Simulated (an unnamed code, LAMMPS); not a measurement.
# Molecular dynamics of free surface of ionic liquid triethylsulfonium formate with water at 300 K (81 atoms)

Aim: follow free surface of ionic liquid triethylsulfonium formate with water at 300 K (81 atoms) for a short time with forces from DFT, then look at structure and electrons in the last frame.

Method: Kohn-Sham DFT, revPBE+D3(BJ), PAW (set soft_2), plane waves, in the unnamed code.

### Step 1. Starting point

The cell holds 81 atoms: 21 C, 3 S, 50 H and 7 O. Its edges and angles: a = 8.480 Å, b = 8.480 Å, c = 21.223 Å, α = 90.0°, β = 90.0°, γ = 90.0°. 3 triethylsulfonium, 3 formate, 1 H2O placed at random, at 1.05 g/cm³, as a film with 10 Å of vacuum; overlaps pushed apart, then 10 ps at 350 K with MMFF94 bonds, angles, torsions, charges and radii (Halgren, J. Comput. Chem. 17, 490 (1996)) in harmonic and 12-6 forms; SPC/E water (Berendsen, Grigera and Straatsma, J. Phys. Chem. 91, 6269 (1987)); charges of ions scaled by 0.8. Snapshot after 30 ps at 300 K and fixed volume. Vacuum lies along c.

What the set-up can't give: The network of contacts between molecules at the start is that of the classical potential that made the cell. The Brillouin zone is sampled at Γ only, in a cell whose shortest periodic width is 8 Å.

### Step 2. Making the structure

A classical potential supplies the starting structure, since it reaches far longer times than DFT.

This step: classical MD, MMFF94 bonds, angles, torsions, charges and radii (Halgren, J. Comput. Chem. 17, 490 (1996)) in harmonic and 12-6 forms; SPC/E water (Berendsen, Grigera and Straatsma, J. Phys. Chem. 91, 6269 (1987)); charges of ions scaled by 0.8 (LAMMPS 22 Jul 2025 - Update 4).

File in.lmp:

```
# free surface of ionic liquid triethylsulfonium formate with water
units real
atom_style full
boundary p p p
bond_style harmonic
angle_style harmonic
dihedral_style opls
improper_style harmonic
special_bonds lj 0 0 0.5 coul 0 0 0.75
read_data data.lmp
neigh_modify delay 0 every 1 check yes one 4000
comm_modify cutoff 12.0
timestep 0.5
thermo_style custom step time temp pe press density
thermo_modify norm yes
# push overlapping molecules apart
pair_style soft 2.6
pair_coeff * * 0.0
variable a equal ramp(1,60)
fix ad all adapt 1 pair soft a * * v_a
velocity all create 350 229674 mom yes dist gaussian
fix lim all nve/limit 0.03
fix lan all langevin 350 350 50 229675 zero yes
thermo 1000
run 3000 post no
unfix ad
pair_style lj/cut/coul/long 7.6
pair_modify mix arithmetic
pair_coeff 1 1 0.0678 3.3680   # C
pair_coeff 2 2 0.2681 3.6400   # S
pair_coeff 3 3 0.0216 2.5400   # H
pair_coeff 4 4 0.0763 3.0960   # O
pair_coeff 5 5 0.0678 3.4070   # C
pair_coeff 6 6 0.1553 3.1660   # O
# [... 20 lines left out ...]
compute msd all msd com yes
thermo 7500
fix md all nvt temp 300 300 100
run 30000 post no
print "== T300: mean square displacement over the hold $(c_msd[4]:%.2f) A^2"
unfix md
uncompute msd
write_dump all custom T300.dump id type xs ys zs modify sort id
```

The run is started by

```console
$ lmp -in in.lmp -log none -nocite
```

Numbers of over 12 decimals in the logs are rounded to 6 here.

The program printed:

```text
LAMMPS (22 Jul 2025 - Update 4)
Reading data file ...
  orthogonal box = (0 0 0) to (8.48017 8.48017 21.22254)
  81 atoms
  orthogonal box = (0 0 0) to (8.48017 8.48017 21.22254)
  74 bonds
  127 angles
  135 dihedrals
  3 impropers
WARNING: Bond/angle/dihedral extent > half of periodic box length
   Step          Time           Temp          PotEng         Press         Density
         0   0              350            0.076407228    2069.0579      0.55577227
      1000   500            345.48466      1.3589337      5870.6379      0.55577227
      2000   1000           378.1666       1.2100736      3830.0331      0.55577227
[... 47 lines left out ...]
WARNING: Bond/angle/dihedral extent > half of periodic box length
   Step          Time           Temp          PotEng         Press         Density
[... 2 lines left out ...]
     30000   29000          302.51949     -1.0829584      410.89782      0.55577227
     37500   36500          361.19961     -1.2364466     -656.73813      0.55577227
     45000   44000          304.66727     -1.1065144     -430.09069      0.55577227
     47000   46000          316.01255     -1.1908445      726.73633      0.55577227
WARNING: Bond/angle/dihedral extent > half of periodic box length
== T300: mean square displacement over the hold 39.39 A^2
```

The input also reads data.lmp (atoms, bonds and types; not printed here).

### Step 3. Single point at the start

A single point comes first, to see the forces before anything moves.

File input.yaml:

```yaml
crystal:
  lattice:
    - [8.48017, 0.0, 0.0]
    - [0.0, 8.48017, 0.0]
    - [0.0, 0.0, 21.22254]
  atoms:
    - { symbol: C, position: [0.84724, 0.20866, 0.59095] }
    - { symbol: C, position: [0.88675, 0.03436, 0.59955] }
    - { symbol: S, position: [0.75848, 0.91424, 0.55358] }
    - { symbol: C, position: [0.78924, 0.72658, 0.59269] }
    - { symbol: C, position: [0.96168, 0.67201, 0.59328] }
    - { symbol: C, position: [0.57643, 0.95486, 0.59906] }
    - { symbol: C, position: [0.42778, 0.87085, 0.56948] }
    - { symbol: H, position: [0.7307, 0.22433, 0.60499] }
    - { symbol: H, position: [0.92896, 0.27954, 0.62211] }
    - { symbol: H, position: [0.85572, 0.24699, 0.54131] }
    - { symbol: H, position: [0.00531, 0.01323, 0.58015] }
    - { symbol: H, position: [0.87865, 0.97969, 0.64611] }
    - { symbol: H, position: [0.70156, 0.64985, 0.56944] }
    - { symbol: H, position: [0.74333, 0.73113, 0.64165] }
    - { symbol: H, position: [0.96585, 0.55131, 0.59935] }
    - { symbol: H, position: [0.02871, 0.73982, 0.62539] }
    - { symbol: H, position: [0.01378, 0.69282, 0.54496] }
    - { symbol: H, position: [0.57888, 0.90904, 0.64767] }
    - { symbol: H, position: [0.55338, 0.07533, 0.60307] }
    - { symbol: H, position: [0.32133, 0.9051, 0.59691] }
    - { symbol: H, position: [0.42499, 0.74687, 0.57701] }
    - { symbol: H, position: [0.41903, 0.90653, 0.52098] }
    - { symbol: C, position: [0.0134, 0.34372, 0.02279] }
    - { symbol: C, position: [0.16207, 0.42248, 0.99686] }
    - { symbol: S, position: [0.32013, 0.38131, 0.05506] }
    - { symbol: C, position: [0.45241, 0.55201, 0.03921] }
    - { symbol: C, position: [0.37902, 0.69448, 0.07225] }
    - { symbol: C, position: [0.4305, 0.24309, 0.00149] }
    - { symbol: C, position: [0.35481, 0.08703, 0.99914] }
    - { symbol: H, position: [0.96421, 0.39803, 0.06577] }
    - { symbol: H, position: [0.04772, 0.22359, 0.0329] }
    - { symbol: H, position: [0.91115, 0.33721, 0.98944] }
    - { symbol: H, position: [0.1505, 0.55221, 0.9924] }
    - { symbol: H, position: [0.19972, 0.37159, 0.95363] }
    - { symbol: H, position: [0.57012, 0.52866, 0.05481] }
    - { symbol: H, position: [0.44604, 0.57992, 0.98892] }
    - { symbol: H, position: [0.4628, 0.79215, 0.07595] }
    - { symbol: H, position: [0.27022, 0.74687, 0.05089] }
    - { symbol: H, position: [0.34044, 0.65846, 0.11795] }
    - { symbol: H, position: [0.44367, 0.28164, 0.95213] }
    - { symbol: H, position: [0.5492, 0.22972, 0.01852] }
    - { symbol: H, position: [0.23407, 0.0914, 0.97918] }
    - { symbol: H, position: [0.42182, 0.00069, 0.96657] }
    - { symbol: H, position: [0.32088, 0.02277, 0.04492] }
    - { symbol: C, position: [0.3751, 0.61425, 0.79217] }
    - { symbol: C, position: [0.19862, 0.62144, 0.78853] }
    - { symbol: S, position: [0.10666, 0.46712, 0.83492] }
    - { symbol: C, position: [0.90037, 0.50968, 0.8084] }
    - { symbol: C, position: [0.82654, 0.60875, 0.86031] }
    - { symbol: C, position: [0.13155, 0.31318, 0.7772] }
    - { symbol: C, position: [0.19411, 0.1659, 0.81091] }
    - { symbol: H, position: [0.40506, 0.57154, 0.83755] }
    - { symbol: H, position: [0.42712, 0.73235, 0.78713] }
    - { symbol: H, position: [0.43138, 0.54777, 0.75345] }
    - { symbol: H, position: [0.14906, 0.7284, 0.80648] }
    - { symbol: H, position: [0.17851, 0.62164, 0.73852] }
    - { symbol: H, position: [0.91956, 0.57592, 0.76539] }
    - { symbol: H, position: [0.83519, 0.40228, 0.80253] }
    - { symbol: H, position: [0.90474, 0.70791, 0.86526] }
    - { symbol: H, position: [0.71276, 0.63648, 0.84485] }
    - { symbol: H, position: [0.81686, 0.54143, 0.90183] }
    - { symbol: H, position: [0.22521, 0.33606, 0.74209] }
    - { symbol: H, position: [0.03326, 0.29475, 0.74809] }
    - { symbol: H, position: [0.21713, 0.08215, 0.77156] }
    - { symbol: H, position: [0.10424, 0.10844, 0.84093] }
    - { symbol: H, position: [0.30582, 0.19414, 0.83697] }
    - { symbol: O, position: [0.2505, 0.49245, 0.58908] }
    - { symbol: C, position: [0.37841, 0.41791, 0.59411] }
    - { symbol: O, position: [0.46589, 0.40102, 0.63978] }
    - { symbol: H, position: [0.41176, 0.34401, 0.54883] }
    - { symbol: O, position: [0.70944, 0.02195, 0.74217] }
    - { symbol: C, position: [0.82475, 0.96136, 0.77089] }
    - { symbol: O, position: [0.94853, 0.90765, 0.75105] }
    - { symbol: H, position: [0.80916, 0.95589, 0.82286] }
    - { symbol: O, position: [0.7724, 0.07454, 0.97445] }
    - { symbol: C, position: [0.79734, 0.92742, 0.98534] }
    - { symbol: O, position: [0.70964, 0.80628, 0.97584] }
    - { symbol: H, position: [0.91233, 0.8992, 0.01321] }
    - { symbol: O, position: [0.56485, 0.28455, 0.75065] }
    - { symbol: H, position: [0.61795, 0.17927, 0.75013] }
    - { symbol: H, position: [0.51415, 0.3043, 0.70884] }
kpoints:
  mp_grid: { grid: [1, 1, 1] }
hamiltonian:
  xc: revpbe
  dispersion: d3bj
scf:
  occupations: { method: gaussian, width: 0.05 }
output:
  forces: true
```

The run is started by

```console
$ dft run input.yaml --threads 4 --pin off --max-ram 8192MiB --backend cpu --events-out ev --progress --plain --runs-dir out
```

The program printed:

```text
Engine: dft, aarch64-unknown-linux-gnu
Pseudopotentials: kind: paw
Pseudopotential: C, paw, valence charge 4, recommended cutoff 420 eV (normal), C.paw
Pseudopotential: S, paw, valence charge 6, recommended cutoff 420 eV (normal), S.paw
Pseudopotential: H, paw, valence charge 1, recommended cutoff 420 eV (normal), H.paw
Pseudopotential: O, paw, valence charge 6, recommended cutoff 420 eV (normal), O.paw
[... 5 lines on functional and potentials left out ...]
Crystal: 81 atoms, lattice volume = 1526.183 Å³
Basis set: ecut = 420 eV, 29823 PW (Γ), exchange–correlation on 120×120×288 points (8 copies of the dense FFT grid, shifted against one another)
Bands: 178, of which v1, the nominal top of the filled ones, is band 97 counted from 1 (96 counted from 0)
Symmetry: 1 space group operations
Space group: P1 (ITA 1), of the structure as read, at distance tolerance 1.2e-4 Å
k-points: 1
[... 12 lines on functional and potentials left out ...]
Initial density: superposition of atomic densities (neutral atoms: chi_scale 0, normalization atom), corrected by the library's trained network
Initial wavefunctions: pseudopotential atomic-orbital guess
Functional: x = revpbe(κ = 1.245, μ = 0.219515), c = pbe(β = 0.066725)
SCF iter   1: F=—  HF=-12793.205870 eV  |F-HF|=—  |Δ(HF+E_count)|=         —  Δρ=5.93e-3  dr2=1.38e0  ethr=1.77e-3  ⟨swp⟩=5.0  Hψ=761  notcnv=0  defer=60
preconditioner: auto → Resta (q_TF=auto, 1.935 Å⁻¹)  ε∞=1.9  [insulator: Δε(μ)=3.112 eV  Ē_g=13.689 eV  σ=0.050 eV  W_gap=1.00  n_scr=200 (ndim 8)  ℏωp=12.9 eV  f_vac=0.497  D(μ)=0.00/eV (n_scr^D=0)  ε∞_Penn≈1.9  vacuum switching on, ρ_ref=1.4e-2 e/Å³]
SCF iter   2: F=—  HF=-12792.749214 eV  |F-HF|=—  |Δ(HF+E_count)|=   4.57e-1  Δρ=3.44e-3  dr2=2.04e-1  ethr=7.11e-4  ⟨swp⟩=2.0  Hψ=301  notcnv=0  defer=73
SCF iter   3: F=—  HF=-12792.699176 eV  |F-HF|=—  |Δ(HF+E_count)|=   5.00e-2  Δρ=1.57e-3  dr2=5.19e-2  ethr=1.05e-4  ⟨swp⟩=2.0  Hψ=232  notcnv=0  defer=10
automatic band count: iteration 3 solves 113 bands in place of 178: the levels show a gap, and the empty bands left out lie too high to hold charge; the band table lists the bands solved (type scf.n_extra_bands for more)
SCF iter   4: F=—  HF=-12792.692759 eV  |F-HF|=—  |Δ(HF+E_count)|=   6.42e-3  Δρ=1.01e-3  dr2=1.38e-2  ethr=2.68e-5  ⟨swp⟩=3.0  Hψ=206  notcnv=0  defer=10
SCF iter   5: F=—  HF=-12792.691391 eV  |F-HF|=—  |Δ(HF+E_count)|=   1.37e-3  Δρ=3.82e-4  dr2=1.88e-3  ethr=7.11e-6  ⟨swp⟩=3.0  Hψ=237  notcnv=0  defer=10
SCF iter   6: F=—  HF=-12792.691329 eV  |F-HF|=—  |Δ(HF+E_count)|=   6.26e-5  Δρ=1.29e-4  dr2=1.76e-4  ethr=9.67e-7  ⟨swp⟩=3.0  Hψ=202  notcnv=0  defer=10
SCF iter   7: F=—  HF=-12792.691423 eV  |F-HF|=—  |Δ(HF+E_count)|=   9.38e-5  Δρ=4.57e-5  dr2=2.40e-5  ethr=9.08e-8  ⟨swp⟩=3.0  Hψ=204  notcnv=0  defer=10
SCF iter   8: F=—  HF=-12792.691649 eV  |F-HF|=—  |Δ(HF+E_count)|=   2.27e-4  Δρ=1.73e-5  dr2=3.13e-6  ethr=1.24e-8  ⟨swp⟩=3.0  Hψ=201  notcnv=0  defer=10
SCF iter   9: F=—  HF=-12792.691651 eV  |F-HF|=—  |Δ(HF+E_count)|=   1.86e-6  Δρ=6.84e-6  dr2=4.97e-7  ethr=1.62e-9  ⟨swp⟩=3.0  Hψ=200  notcnv=0  defer=10
SCF iter  10: F=-12792.691651 eV  HF=-12792.691651 eV  |F-HF|=3.89e-8  |Δ(HF+E_count)|=   3.35e-7  Δρ=2.30e-6  dr2=5.53e-8  ethr=5.15e-11  ⟨swp⟩=5.0  Hψ=428  notcnv=0
SCF 1 converged in 10 iterations: F = -12792.691651 eV  dr2 = 5.53e-8
  greatest PAW one-centre occupation: 0.877 electrons in one spin orbital (limit 2), on the O atom at site 72 (counted from 0), in its partial waves of l = 0
SCF converged after 10 iterations
Free energy (F): -12792.691651 eV
Harris-Foulkes:  -12792.691651 eV  (|F-HF|=3.89e-8)
Internal energy: -12792.691651 eV  (E = F + TS)
E sigma→0 (E₀):  -12792.691651 eV
Fermi energy:    -0.690557 eV
--- Per-component energies (eV) ---
  E_band       = -1817.019695
  E_kinetic    = 4156.743104
  E_local      = -40320.374717  (includes V_loc(G=0)·N_el)
  E_nonlocal   = 1063.767629
  E_hartree    = 18234.822206
  E_xc         = -2276.001955
  E_vxc        = -2751.995955  (∫ρ·V_xc dr)
  E_paw        = -5054.955314  (= ΣΔE_a)
  E_vpaw       = -434.760814  (= ΣTr[D̂ρ^β])
  E_aug_tail   = -0.051624  (compensation charges beyond the density's cutoff)
  E_ewald      = 11410.821190
  E_disp       = -7.026293  (pairwise vdW)
  E_core_change = -0.435876  (= ΣΔE_core)
  E_smearing   = -0.000000  (= −TS)
  E_closure    = -0.000000  (closes the sum)
  Σ components = -12792.691651   (vs F -12792.691651, Δ=0.00e0)
--- Forces (eV/Å), atoms counted from 1 ---
  atom   1  C      1.79979541     0.01644649     0.31791618
  atom   2  C      1.22642452     0.23430936    -0.65997186
  atom   3  S     -1.37505172    -0.26946485     1.35620430
  atom   4  C     -0.24652678    -1.02900470     0.55693139
  atom   5  C     -1.05358108     2.05164072    -3.04631404
  atom   6  C     -2.00072317    -2.39220284    -0.16809063
  atom   7  C      0.51673813     1.36415137     0.96363799
  atom   8  H     -1.78817326     0.80982327     0.81103705
  atom   9  H     -0.65694279    -0.46987387    -0.74672703
  atom  10  H      0.30848140    -0.08309009     0.24229949
  atom  11  H      0.08072222    -0.23199304     0.07852919
  atom  12  H      0.05154817     0.64333978     0.53218594
  atom  13  H      0.52890284    -0.23486034    -0.22761308
  atom  14  H      0.20812929     0.55337871    -0.34536862
[...]
atom  80  H     -0.29791609     0.30128045    -0.19239651
  atom  81  H      0.72583921    -0.17499078     0.73243174
  max |Σ_I F_I| component: 6.43e-5 eV/Å
```

The job ended after 7.8 s (4 threads of Arm Neoverse V2, shared host; peak memory 1.3 GiB).

The run gave:

- free energy: -12792.6917 eV
- free energy per atom: -157.9345 eV/atom
- SCF cycles: 10
- r.m.s. force component: 0.9035 eV/Å
- longest force: 3.821 eV/Å
- Fermi energy: -0.6906 eV

The r.m.s. force component of 0.90 eV/Å sets the starting point.

Neighbours are counted within 1.34 Å (H-C), 1.21 Å (H-O), 1.85 Å (C-C), 1.68 Å (C-O), 2.21 Å (C-S).

Length of the force by element and coordination:

```
element  coordination  atoms  mean length of the force (eV/Å)  spread  least   most
      C           all     21                             1.92   0.997  0.539   3.82
      C             3      3                             2.18   0.867  0.960   2.89
      C             4     18                             1.88    1.01  0.539   3.82
      H           all     50                            0.980   0.497  0.251   2.28
      O           all      7                             1.43   0.847  0.281   3.07
      O             1      6                             1.55   0.852  0.281   3.07
      O             2      1                            0.671       0  0.671  0.671
      S           all      3                             2.56   0.442   1.95   2.99
```

[end of part 1 of 3]

[Logs are printed without paths, hosts, clocks, repeated set-up lines and the standing remarks that a program may print on its own settings, such as how far it seeks lower states.]

[Hosts, paths, dates, database ids (printed as entryN), source tags and the programs' standing remarks are cut or masked in the printed files.]

[The MMFF94 radii named for the starting cell were scaled by 0.96; in molecules described by MMFF94, hydrogen bound to N, O or S took a small fixed 12-6 site in their place.]
